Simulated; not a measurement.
# Charge state −2 of Li_Al in Al2O3 (R-3c), part 2 of 2

One charge state (−2) of a substitutional impurity in Al2O3 (R-3c), run in a cell of 80 host atoms with 1 Al taken out and 1 Li put in.

Plane-wave PAW DFT, PBEsol; relaxation and single points of a defect supercell at fixed charge in a uniform background.

So far: Set-up; Relaxing the atoms, PBEsol.

### 3. Single point

Level of this step: plane-wave PAW DFT, PBEsol; single point of a charged defect supercell on the structure relaxed with PBEsol; PAW set soft_1.

The relaxed structure is kept and the sampling changed to a 2×2×2 shifted mesh. This run also reports how far each state near the gap is spread.

The sampling is now a 2×2×2 shifted mesh.

qm2.point/input.yaml

```yaml
crystal:
  checkpoint: "../qm2.relax.run"
  host: checkpoint
total_charge: -2
basis:
  ecutwfc: 420
  xc_grid: 2
hamiltonian:
  xc: pbesol
  pseudopotentials: { kind: paw, paw: { folder: soft_1 }, xc_functional: pbe }
kpoints:
  mp_grid: { grid: [2, 2, 2], shift: [0.5, 0.5, 0.5] }
scf:
  occupations: { method: fermi_dirac, width: 0.01 }
  max_iter: 60
output:
  forces: true
  eigenvalues: true
  charged_corrections:
    epsilon: [3.29, 3.29, 3.26]
    static_epsilon: [9.66, 9.66, 11.75]
    defect_position: [0.426023, 0.426023, 0.426023]
  eigenstates: { localisation: true }
  populations: true
checkpoint:
  read: "../qm2.relax.run"
  write: "../qm2.point.run"
  compress: false
  write_wavefunctions: false
  write_every: 100000
```

Started as:

```bash
$ dft run input.yaml --threads 4 --pin off --max-ram 7536MiB --backend cpu --events-out ev --progress --plain --runs-dir out
```

Numbers of over 12 decimals in the logs are rounded to 6 here.

What it wrote:

```text
[...]
Warning: at least one further symmetry operation maps every atom of the structure, as the run holds it, onto an atom to within 2.70e-5 (fractional), and is not used: no operation is sought that the atoms, as the run holds them, miss by more than 2.00e-5, [...]
crystal.checkpoint: the structure is that of <dir>, a `relax` run, at its step 7: its result, under pbesol at a charge of -2 e; 80 atoms read, 0 with a starting moment; crystal.structure_sha256 for this input is
[...]
Crystal: 80 atoms, lattice volume = 684.717 Å³
Basis set: ecut = 420 eV, 13355 PW (Γ), exchange–correlation on 144×144×144 points (8 copies of the dense FFT grid, shifted against one another)
Bands: 273, of which v1, the nominal top of the filled ones, is band 193 counted from 1 (192 counted from 0)
Symmetry: 1 space group operations
[...]
k-points: 4 of 8 (time reversal used)
[...]
iter 1 solved again at ethr=1.69e-7 eV; its pass at ethr=3.10e-3 eV (dr2=6.51e-4 eV) is discarded
[...]
SCF iter   6: F=-43487.243120 eV  HF=-43487.243120 eV  |F-HF|=2.47e-9  |Δ(HF+E_count)|=   4.81e-8  Δρ=1.12e-6  dr2=6.89e-9  ethr=2.59e-11  ⟨swp⟩=4.0  Hψ=3057  notcnv=0
SCF 1 converged in 6 iterations: F = -43487.243120 eV  dr2 = 6.89e-9
[...]
SCF converged after 6 iterations
Free energy (F): -43487.243120 eV
[...]
Internal energy: -43487.243120 eV  (E = F + TS)
E sigma→0 (E₀):  -43487.243120 eV
Fermi energy:    10.712313 eV
[...]
--- Forces (eV/Å), atoms counted from 1 ---
  atom   1  Al    -0.00050908     0.00033447     0.00122999
  atom   2  Li     0.00053367    -0.00039950    -0.01188998
  [... 15 atoms left out ...]
  atom  18  O     -0.00384642     0.00875907     0.00634100
  [... 1 atom left out ...]
  atom  20  O     -0.00221855     0.00719043    -0.00312604
  [... 4 atoms left out ...]
  atom  25  O      0.00976396    -0.00104885     0.00679369
  atom  26  O      0.00692658    -0.00155553    -0.00260876
  [... 6 atoms left out ...]
  atom  33  Al     0.00121208     0.00008281     0.00585744
  [... 13 atoms left out ...]
  atom  47  O     -0.00611987    -0.00816396     0.00688745
  [... 1 atom left out ...]
  atom  49  O     -0.00483782    -0.00481533    -0.00314846
  [... 13 atoms left out ...]
  atom  63  Al    -0.00056612    -0.00086892     0.00559207
  [... 17 atoms left out ...]
  max |Σ_I F_I| component: 3.90e-6 eV/Å
[...]
F Makov-Payne    = n/a  (the rows are of the electrons' constant alone; dft place-levels tells what screens the charge)
[...]
--- Band table (eV) ---
[...]
[... further k-points left out ...]
--- Löwdin populations: 80 sites ---
  site symbol       q [e]
     0     Al      1.7953
     1     Li      2.1663
  [... 15 atoms left out ...]
    17      O      6.8399
  [... 1 atom left out ...]
    19      O      6.8645
  [... 4 atoms left out ...]
    24      O      6.8399
    25      O      6.8645
  [... 6 atoms left out ...]
    32     Al      1.7785
  [... 13 atoms left out ...]
    46      O      6.8399
  [... 1 atom left out ...]
    48      O      6.8645
  [... 13 atoms left out ...]
    62     Al      1.7785
  [... 17 atoms left out ...]
  spilling = 0.008108 (of n_electrons = 386.000000)
```

Elapsed: 65 s, on 4 threads of Arm Neoverse V1, shared host; peak memory 3.5 GiB.

In the SCF lines HF is the Harris–Foulkes energy and dr2 the Hartree energy of the density residual, in eV; the loop may stop once dr2 is under the threshold and the program's other checks hold. Hψ counts applications of the Hamiltonian.

Under PBEsol at a 2×2×2 shifted mesh the largest force component on this structure is 0.01 eV/Å.

States next to the filling edge at the first k-point, on the run's own zero (eigenstates.tsv). The participation number counts the atoms that a state is spread over, of 80; bands count from 0.

| spin | band | energy (eV) | occupation | participation | largest share on | share |
| --- | --- | --- | --- | --- | --- | --- |
| both | 187 | 7.194 | 2.00 | 42.8 | O10 | 0.05 |
| both | 188 | 7.502 | 2.00 | 10.9 | O18 | 0.17 |
| both | 189 | 7.505 | 2.00 | 19.3 | O26 | 0.09 |
| both | 190 | 7.540 | 2.00 | 12.9 | O47 | 0.14 |
| both | 191 | 7.604 | 2.00 | 14.2 | O20 | 0.13 |
| both | 192 | 7.686 | 2.00 | 14.7 | O47 | 0.11 |
| both | 193 | 13.735 | 0.00 | 78.0 | O36 | 0.02 |
| both | 194 | 15.205 | 0.00 | 77.7 | O15 | 0.02 |
| both | 195 | 16.196 | 0.00 | 65.0 | Al12 | 0.02 |
| both | 196 | 16.387 | 0.00 | 56.7 | O16 | 0.03 |
| both | 197 | 16.419 | 0.00 | 72.6 | Al51 | 0.02 |

Under PBEsol at the first k-point of a 2×2×2 shifted mesh, the highest filled state is spread over 15 of 80 atoms, and the lowest empty one, 6.05 eV above it, is spread over 78 of 80 atoms.

Löwdin populations of the atoms near the centre, and their excess over far atoms of the same element, which can also hold differences between inequivalent host sites (the log counts sites from 0):

| atom | distance from the centre (Å) | electrons | excess |
| --- | --- | --- | --- |
| Li2 | 0.16 | 2.166 | - |
| O26 | 1.97 | 6.864 | 0.083 |
| O20 | 1.97 | 6.864 | 0.083 |
| O49 | 1.98 | 6.864 | 0.083 |
| O25 | 2.07 | 6.840 | 0.058 |
| O47 | 2.07 | 6.840 | 0.058 |
| O18 | 2.07 | 6.840 | 0.058 |
| Al1 | 2.51 | 1.795 | 0.033 |

From the caveats of place-levels on the PBEsol run of this state at a 2×2×2 shifted mesh, each cut to its opening words:

- charge −2: it parts from the run at its places by a charge that spreads by about 2.4 Å along one vector (1.4 Å or more is wide), by its potential at epsilon [3.29, 3.29, [...]

### 4. What came out

| Property | Result |
| --- | --- |
| charge | −2 |
| total moment | none, the run has no spin polarisation |
| energy gained in the first finished relaxation of this state as set up | 3.55 eV, from the randomly displaced start |
| largest displacement from the ideal sites | 0.15 Å |
| neighbours of Li2 | O 1.91, O 1.91, O 1.91, O 2.18, O 2.18, O 2.18 Å |
| move of Li2 off its site | 0.15 Å |
| highest filled state at the first k-point | spread over 15 of 80 atoms |
| lowest empty state at the first k-point | 6.05 eV above it, spread over 78 of 80 atoms |

What this shows: At charge −2 the cell relaxes by 3.55 eV from its start (a figure that depends in part on that start) in its first finished relaxation; after the last one (PBEsol) atoms stand up to 0.15 Å from the ideal sites; at the first k-point the highest filled state is spread over 15 of 80 atoms and the lowest empty one lies 6.05 eV above it. place-levels (PBEsol) holds charge −2 at 0 μB, and puts (−1/−2) at 0.93 eV above the valence top, with a gap of 6.04 eV. The energy fell by 3.548 eV from the randomly displaced start; against the sites as typed, Li2 ends farthest off, by 0.15 Å, once the mean shift is taken out. Against a neutral run at the same places, place-levels reads the difference in charge as wide (2.43 Å where it is widest against the cell, wide from 1.36 Å); the carrier so read can be that of either run. Keep in mind: PBEsol makes the gap too small and tends to spread out bound carriers.

[Logs are printed without paths, hosts, clocks, repeated set-up lines and the standing remarks that a program may print on its own settings, such as how far it seeks lower states.]

[Hosts, paths, dates, database ids (printed as entryN), source tags and the programs' standing remarks are cut or masked in the printed files.]

[A defect's name tells the site on which it was built; relaxed atoms can leave that site.]

[For some hosts the program warned that the k-mesh of the response run may be too coarse for force constants and the static dielectric constant; such warnings are not shown here.]
